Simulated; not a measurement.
# Nb_Si in Si3N4 (P6_3/m), charge −1, part 2 of 2

Aim: the structure, spin and electronic states of Nb_Si in Si3N4 (P6_3/m) with charge −1. The model is a cell of 126 host atoms with 1 Si taken out and 1 Nb put in.

Plane-wave PAW DFT, PBEsol; relaxation and single points of a defect supercell at fixed charge in a uniform background.

So far: The starting structure; Relaxation, PBEsol.

## 3. Levels and charges at this geometry

Level of this step: plane-wave PAW DFT, PBEsol; single point of a charged defect supercell on the structure relaxed with PBEsol; PAW set soft_1.

The relaxed structure is kept and the sampling changed to a 2×2×2 shifted mesh. This run also reports how far each state near the gap is spread, and the spin density at the nuclei.

The sampling is now a 2×2×2 shifted mesh.

qm1_M2.point/input.yaml reads:

```yaml
crystal:
  checkpoint: "../qm1_M2.relax.run"
  host: checkpoint
total_charge: -1
basis:
  ecutwfc: 420
  xc_grid: 2
hamiltonian:
  xc: pbesol
  pseudopotentials: { kind: paw, paw: { folder: soft_1 }, xc_functional: pbe }
kpoints:
  mp_grid: { grid: [2, 2, 2], shift: [0.5, 0.5, 0.5] }
magnetization:
  spin_polarized: true
  initial_magnetization: 2
  spin_locking: { lock_magnetization: hard }
scf:
  occupations: { method: fermi_dirac, width: 0.01 }
  max_iter: 100
output:
  forces: true
  eigenvalues: true
  charged_corrections:
    epsilon: [4.29, 4.29, 4.37]
    static_epsilon: [8.29, 8.29, 8.25]
    defect_position: [0.352834, 0.473222, 0.583333]
  eigenstates: { localisation: true }
  populations: true
  efg: {}
  band_densities: [{ bands: [v1, v1] }, { bands: [c1, c1] }]
  write_density: true
  write_potential: true
  volumetric_format: npy
  elf: true
checkpoint:
  read: "../qm1_M2.relax.run"
  write: "../qm1_M2.point.run"
  compress: false
  write_wavefunctions: false
  write_every: 100000
```

Started as:

```bash
> dft run input.yaml --threads 4 --pin off --max-ram 15073MiB --backend cpu --events-out ev --progress --plain --runs-dir out
```

Numbers of over 12 decimals in the logs are rounded to 6 here.

Log:

```text
[...]
crystal.checkpoint: the structure is that of <dir>, a `relax` run, at its step 8: its result, under pbesol at a charge of -1 e; 126 atoms read, 1 with a starting moment; crystal.structure_sha256 for this input is
Nb: output.efg is read without spin–orbit coupling, which moves field gradients at and beside such atoms by some per cent and up to a factor of two; PAW files take it under magnetization.noncollinear and magnetization.spin_orbit
[...]
Crystal: 126 atoms, lattice volume = 1318.628 Å³
Basis set: ecut = 420 eV, 25805 PW (Γ), exchange–correlation on 180×180×120 points (8 copies of the dense FFT grid, shifted against one another)
Bands: 420, of which v1, the nominal top of the filled ones, is band 293 counted from 1 (292 counted from 0)
Symmetry: 1 space group operations
[...]
k-points: 4 of 8 (time reversal used)
[...]
Stability of the state it starts from, as read at its close in the collinear treatment: not read negative (Ritz values of 1 − χ₀K, real part plus size of imaginary part, from 1.1 to 1.3, by its mixing steps under no symmetry); [...]
Starting moments: Σ|m| = 2 μB on 1 of 126 sites; this step starts from the density that it was given
[...]
iter 1 solved again at ethr=1.37e-7 eV; its pass at ethr=3.10e-3 eV (dr2=8.05e-4 eV) is discarded
[...]
SCF iter   5: F=-64824.110992 eV  HF=-64824.110992 eV  |F-HF|=1.51e-9  |Δ(HF+E_count)|=   3.09e-8  Δρ=3.39e-7 (↑3.39e-7 ↓3.21e-7)  dr2=7.09e-9  dr2_m=1.00e-10  M=2.000 μB ∫|m|=2.110 μB  ethr=7.79e-12  ⟨swp⟩=7.5  Hψ=16811  notcnv=0
SCF 1 converged in 5 iterations: F = -64824.110992 eV  dr2 = 7.09e-9
[...]
SCF converged after 5 iterations
Magnetization: 2.0000 μB (294.0000 up, 292.0000 down)
Absolute magnetization: 2.1129 μB (∫|ρ↑−ρ↓|, with the PAW one-centre terms)
[...]
Per-site moments (μB) at R_I (Å): [(9.010596967929989e-5, 0.711869), (0.00534065, 0.685822), (5.498609900004372e-5, 0.710262), [... 123 left out ...]
Free energy (F): -64824.110992 eV
[...]
Internal energy: -64824.110992 eV  (E = F + TS)
E sigma→0 (E₀):  -64824.110992 eV
Fermi energy:    11.539343 (↑ 11.720710, ↓ 10.052509) eV
[...]
--- Forces (eV/Å), atoms counted from 1 ---
  atom   1  Si    -0.00110823    -0.00384006     0.00119810
  atom   2  Si     0.00056480    -0.00092482    -0.00585101
  [... 41 atoms left out ...]
  atom  44  Nb     0.00324654    -0.01428238    -0.00131982
  [... 4 atoms left out ...]
  atom  49  Si     0.00236735     0.00156656     0.00347596
  [... 12 atoms left out ...]
  atom  62  N     -0.00431497     0.00368507    -0.00421823
  [... 4 atoms left out ...]
  atom  67  N      0.00776205     0.01305662    -0.00752090
  [... 3 atoms left out ...]
  atom  71  N     -0.00254891    -0.00357133     0.00389208
  [... 11 atoms left out ...]
  atom  83  N     -0.00265576     0.00331267     0.00509785
  [... 2 atoms left out ...]
  atom  86  Si    -0.00241552     0.00272571     0.00688934
  [... 4 atoms left out ...]
  atom  91  Si     0.00070905     0.00094036    -0.00123052
  [... 21 atoms left out ...]
  atom 113  N     -0.00026793     0.00065496    -0.00583768
  [... 13 atoms left out ...]
  max |Σ_I F_I| component: 1.91e-5 eV/Å
--- PAW observables at the nuclei: V_zz in 10²¹ V/m², potentials from the cell's mean, atoms counted from 1 ---
  [... 2 lines on atoms farther from the defect left out ...]
  atom   2  Si V_zz =    -1.779113   η = 0.8074   by run symmetry: allowed
            electrostatic potential = -1360.554775 V   contact ρ = 12820.514243 e/Å³   contact ρ_s (e/Å³): all electrons +0.255877, valence +0.263965
  [... 82 lines on atoms farther from the defect left out ...]
  atom  44  Nb V_zz =    +5.632455   η = 0.1308   by run symmetry: allowed
[...]
atom  49  Si V_zz =    -2.563191   η = 0.4425   by run symmetry: allowed
[...]
atom  62  N  V_zz =    +2.960480   η = 0.0987   by run symmetry: allowed
[...]
atom  67  N  V_zz =    -3.179237   η = 0.6008   by run symmetry: allowed
[...]
atom  71  N  V_zz =    +2.870113   η = 0.2297   by run symmetry: allowed
[...]
atom  83  N  V_zz =    -3.405141   η = 0.1052   by run symmetry: allowed
[...]
atom  86  Si V_zz =    -1.778395   η = 0.8065   by run symmetry: allowed
[...]
atom  91  Si V_zz =    -2.563215   η = 0.4427   by run symmetry: allowed
[...]
atom 113  N  V_zz =    +2.870172   η = 0.2290   by run symmetry: allowed
[...]
F Makov-Payne    = n/a  (the rows are of the electrons' constant alone; dft place-levels tells what screens the charge)
[...]
--- Band table (eV; the first three rows and the last of 8) ---
[...]
[... further k-points left out ...]
--- Löwdin populations: 126 sites ---
  site symbol       q [e]    m [muB]
     0     Si      2.6491     0.0003
     1     Si      2.6730     0.0264
  [... 41 atoms left out ...]
    43     Nb     12.1724     1.4937
  [... 4 atoms left out ...]
    48     Si      2.6646     0.0119
  [... 12 atoms left out ...]
    61      N      5.8416    -0.0018
  [... 4 atoms left out ...]
    66      N      5.8610     0.0134
  [... 3 atoms left out ...]
    70      N      5.8466     0.0378
  [... 11 atoms left out ...]
    82      N      5.8629    -0.0069
  [... 2 atoms left out ...]
    85     Si      2.6729     0.0263
  [... 4 atoms left out ...]
    90     Si      2.6645     0.0119
  [... 21 atoms left out ...]
   112      N      5.8466     0.0379
  [... 13 atoms left out ...]
  spilling = 0.013970 (of n_electrons = 586.000000)
--- Band densities, each state counted as filled ---
  window                                       electrons  max residual (eV)  cut levels
  bands: [v1, v1]                    1.000000 + 1.000000             3.8e-4           0
  bands: [c1, c1]                    1.000000 + 1.000000             1.2e-4           0
```

Elapsed: 8.5 min, on 4 threads of Arm Neoverse V1, shared host; peak memory 10 GiB; 34 min of CPU time.

Under PBEsol at a 2×2×2 shifted mesh the largest force component on this structure is 0.01 eV/Å.

States next to the filling edge at the first k-point, on the run's own zero (eigenstates.tsv). The participation number counts the atoms that a state is spread over, of 126; bands count from 0.

```tsv
spin	band	energy (eV)	occupation	participation	largest share on	share
down	286	7.745	1.00	43.5	N24	0.06
down	287	7.832	1.00	54.4	N23	0.04
down	288	7.886	1.00	42.5	N64	0.06
down	289	7.940	1.00	36.2	N62	0.07
down	290	8.019	1.00	37.2	N62	0.11
down	291	8.090	1.00	27.5	N67	0.12
down	292	11.937	0.00	5.1	Nb44	0.42
down	293	12.098	0.00	4.9	Nb44	0.44
down	294	12.577	0.00	20.4	Nb44	0.19
down	295	12.783	0.00	94.5	Nb44	0.04
down	296	12.887	0.00	86.7	Nb44	0.05
up	288	7.878	1.00	40.9	N64	0.06
up	289	7.927	1.00	34.5	N62	0.07
up	290	8.008	1.00	44.7	N62	0.09
up	291	8.065	1.00	32.7	N67	0.09
up	292	10.909	1.00	3.6	Nb44	0.51
up	293	11.141	1.00	3.4	Nb44	0.52
up	294	12.312	0.00	10.7	Nb44	0.27
up	295	12.579	0.00	6.3	Nb44	0.38
up	296	12.759	0.00	84.1	Nb44	0.04
up	297	12.834	0.00	95.4	Nb44	0.04
up	298	12.937	0.00	102.7	Nb44	0.03
```

Under PBEsol at the first k-point of a 2×2×2 shifted mesh, the highest filled state is spin up, spread over 3 of 126 atoms, and the lowest empty one, 0.80 eV above it, is spin down, spread over 5 of 126 atoms.

Löwdin populations of the atoms near the centre, and their excess over far atoms of the same element, which can also hold differences between inequivalent host sites (the log counts sites from 0):

```tsv
atom	distance from the centre (Å)	electrons	excess
Nb44	0.37	12.172	-
N67	1.76	5.861	-0.048
N71	2.01	5.847	-0.062
N113	2.02	5.847	-0.062
N62	2.10	5.842	-0.067
N83	2.93	5.863	-0.046
Si2	2.94	2.673	0.024
Si86	2.96	2.673	0.024
```

The largest moments in the atoms' spheres: Nb44 0.62, N113 0.02, N71 0.02, N67 0.01, N77 0.01, Si89 0.01 μB.

Isotropic hyperfine couplings from the contact spin densities (Fermi contact term with core polarisation, no dipolar part), the largest:

```tsv
atom	isotope	distance from the centre (Å)	contact spin density (e/Å³)	A (MHz)
Nb44	93Nb	0.37	-2.36	-191.9
Si91	29Si	3.04	0.323	-21.3
Si49	29Si	3.03	0.323	-21.3
Si52	29Si	3.15	0.298	-19.6
Si56	29Si	3.11	0.269	-17.7
Si2	29Si	2.94	0.256	-16.8
Si86	29Si	2.96	0.255	-16.8
Si89	29Si	3.14	0.239	-15.8
Si47	29Si	3.13	0.239	-15.7
Si59	29Si	3.83	0.142	-9.3
```

Spin density in the ab plane at fractional z = 0.583, through the centre, with atoms of Si and Nb and N within 0.45 Å of it.

Ten even steps from '0' (-0.02 e/Å³) to '9' (0.41 e/Å³), each cell a mean:
```
0000000000000000000000000000000000000
0000000000000000000000000000000000000
0000000000000000000000000000000000000
0000000000000000000000000000000000000
0000000000000000000000000000000000000
0000000000000000000000000000000000000
0000000000000000000000000000000000000
0000000000000000000000000000000000000
0000000000000000001110000000000000000
0000000000000000122210000000000000000
0000000000000101553110000000000000000
0000000000002435841100000000000000000
0000000000013555200000000000000000000
0000000000159533100000000000000000000
0000000000243011100000000000000000000
0000000000000000000000000000000000000
0000000000000100000000000000000000000
0000000000000110000000000000000000000
0000000000000000000000000000000000000
0000000000000000000000000000000000000
0000000000000000000000000000000000000
0000000000000000000000000000000000000
0000000000000000000000000000000000000
0000000000000000000000000000000000000
```
Columns run along a (13.2 Å), rows up along b (13.2 Å). Atoms in or near the plane, at fractional coordinates: Si at (0.02, 0.81), Nb at (0.38, 0.47), Si at (0.69, 0.14), Si at (0.19, 0.20), Si at (0.53, 0.88), Si at (0.86, 0.55), Si at (0.12, 0.64), Si at (0.45, 0.31), Si at (0.79, 0.98), N at (0.00, 0.66), N at (0.33, 0.30), N at (0.67, 0.00), N at (0.21, 0.45), N at (0.55, 0.12) and more.

ELF in the ab plane at fractional z = 0.583, through the centre, with atoms of Si and Nb and N within 0.45 Å of it. It is the smooth field of the valence electrons, not physical close to the nuclei.

Ten even steps from '0' (0.01) to '9' (0.88), each cell a mean:
```
0001233210000000000126985796331210000
0000000000000000012127986542222100121
2122110012332100122323421112210025775
2122201378875101222467752000001588997
3212115874685101237998984000026843896
5663138855873000379626861000148858963
9985259998730001589777410000147886348
3797235653100001466652000000013311476
6983322210000000012210000000000115885
6522221000110000013310000000012226997
1122210136751123443222332100122223431
0000014789943688841478885200221357652
0000268548836537614863785101125998984
0001487568348765138856862000259824872
0001478873134443258998520001489767620
0000134211477887335652100001367763100
0000000126852796232210000000011110000
0000012159977972222100110000000000000
2001222237754322211025653222210001233
4101212344210001002689985122210168887
3001247998730000147746984322102785488
1001588568730000268658853675215985786
0014896477300000268985369987437999752
0015888752000000134311574389523554200
```
Columns run along a (13.2 Å), rows up along b (13.2 Å). Atoms in or near the plane, at fractional coordinates: Si at (0.02, 0.81), Nb at (0.38, 0.47), Si at (0.69, 0.14), Si at (0.19, 0.20), Si at (0.53, 0.88), Si at (0.86, 0.55), Si at (0.12, 0.64), Si at (0.45, 0.31), Si at (0.79, 0.98), N at (0.00, 0.66), N at (0.33, 0.30), N at (0.67, 0.00), N at (0.21, 0.45), N at (0.55, 0.12) and more.

Valence density in the ab plane at fractional z = 0.583, through the centre, with atoms of Si and Nb and N within 0.45 Å of it. It is the smooth field of the valence electrons, not physical close to the nuclei.

Values in e/Å³, 13 rows by 16 columns, each cell a mean:
```
0.0 0.1 0.2 0.1 0.1 0.1 0.1 0.1 0.2 0.8 1.9 0.8 0.2 0.2 0.1 0.0
0.2 0.2 0.1 0.1 0.4 0.2 0.1 0.2 0.2 0.4 0.2 0.1 0.2 0.2 0.5 0.4
0.2 0.2 0.2 1.8 2.3 0.3 0.1 0.3 1.6 1.8 0.2 0.1 0.2 1.4 2.8 0.8
1.6 0.5 0.5 1.4 0.5 0.0 0.0 0.4 2.0 0.9 0.1 0.1 0.2 0.8 0.7 0.7
2.1 0.4 0.2 0.2 0.0 0.0 0.0 0.1 0.2 0.1 0.1 0.1 0.1 0.1 0.4 2.1
0.2 0.2 0.2 0.1 0.1 0.1 0.4 0.4 0.1 0.2 0.2 0.1 0.2 0.2 0.4 0.5
0.1 0.1 0.5 2.0 1.1 2.1 4.3 1.0 0.9 2.1 0.5 0.1 0.2 0.5 1.2 0.3
0.1 0.1 1.0 1.9 0.6 2.4 1.7 0.4 1.8 1.4 0.1 0.0 0.2 2.0 2.4 0.3
0.1 0.1 0.1 0.1 0.7 2.4 1.0 0.3 0.4 0.1 0.0 0.0 0.2 0.6 0.3 0.1
0.1 0.1 0.2 0.3 1.5 1.8 0.5 0.2 0.1 0.1 0.0 0.1 0.1 0.1 0.1 0.1
0.2 0.2 0.2 0.4 0.3 0.1 0.1 0.1 0.6 1.0 0.4 0.2 0.2 0.1 0.8 0.9
0.1 0.1 1.0 2.4 0.6 0.1 0.1 0.5 2.6 1.7 0.4 0.4 0.2 0.8 2.9 1.0
0.0 0.1 1.4 1.4 0.2 0.1 0.1 0.2 0.4 0.3 2.0 1.8 0.4 0.6 0.5 0.1
```
Columns run along a (13.2 Å), rows up along b (13.2 Å). Atoms in or near the plane, at fractional coordinates: Si at (0.02, 0.81), Nb at (0.38, 0.47), Si at (0.69, 0.14), Si at (0.19, 0.20), Si at (0.53, 0.88), Si at (0.86, 0.55), Si at (0.12, 0.64), Si at (0.45, 0.31), Si at (0.79, 0.98), N at (0.00, 0.66), N at (0.33, 0.30), N at (0.67, 0.00), N at (0.21, 0.45), N at (0.55, 0.12) and more.

From the caveats of place-levels on the PBEsol run of this state at a 2×2×2 shifted mesh, each cut to its opening words:

- charge −1 (2 μB): flagged: stability check not made

## 4. Results

| Property | Result |
| --- | --- |
| charge | −1 |
| total moment | 2.00 μB, locked in the input |
| energy gained in the first finished relaxation of this state as set up | 10.05 eV, from the randomly displaced start |
| largest displacement from the ideal sites | 0.37 Å |
| neighbours of Nb44 | N 1.96, N 1.99, N 1.99, N 2.13, N 2.56, Si 2.81 Å |
| correction by place-levels, image charge and alignment (PBEsol) | 0.03 eV |
| move of Nb44 off its site | 0.37 Å |
| highest filled state at the first k-point | spin up, spread over 3 of 126 atoms |
| lowest empty state at the first k-point | 0.80 eV above it, spin down, spread over 5 of 126 atoms |
| largest contact hyperfine coupling | -192 MHz (93Nb, Nb44) |

In words: At charge −1 the cell relaxes by 10.05 eV from its start (a figure that depends in part on that start) in its first finished relaxation; after the last one (PBEsol) atoms stand up to 0.37 Å from the ideal sites; at the first k-point the highest filled state is spread over 3 of 126 atoms and the lowest empty one lies 0.80 eV above it. place-levels (PBEsol) holds charge −1 at 2 μB (lowest) and 0 μB (0.12 eV over the lowest), and puts (0/−1) at 3.09 eV above the valence top, with a gap of 4.19 eV. The energy fell by 10.047 eV from the randomly displaced start; against the sites as typed, Nb44 ends farthest off, by 0.37 Å, once the mean shift is taken out. Against a neutral run at the same places, place-levels reads the difference in charge as narrow (1.36 Å where it is widest against the cell, wide from 1.51 Å); the carrier so read can be that of either run. What this leaves open: the images are only 8.7 Å apart; PBEsol makes the gap too small and tends to spread out bound carriers.

[Logs are printed without paths, hosts, clocks, repeated set-up lines and the standing remarks that a program may print on its own settings, such as how far it seeks lower states.]

[Hosts, paths, dates, database ids (printed as entryN), source tags and the programs' standing remarks are cut or masked in the printed files.]

[A defect's name tells the site on which it was built; relaxed atoms can leave that site.]

[For some hosts the program warned that the k-mesh of the response run may be too coarse for force constants and the static dielectric constant; such warnings are not shown here.]
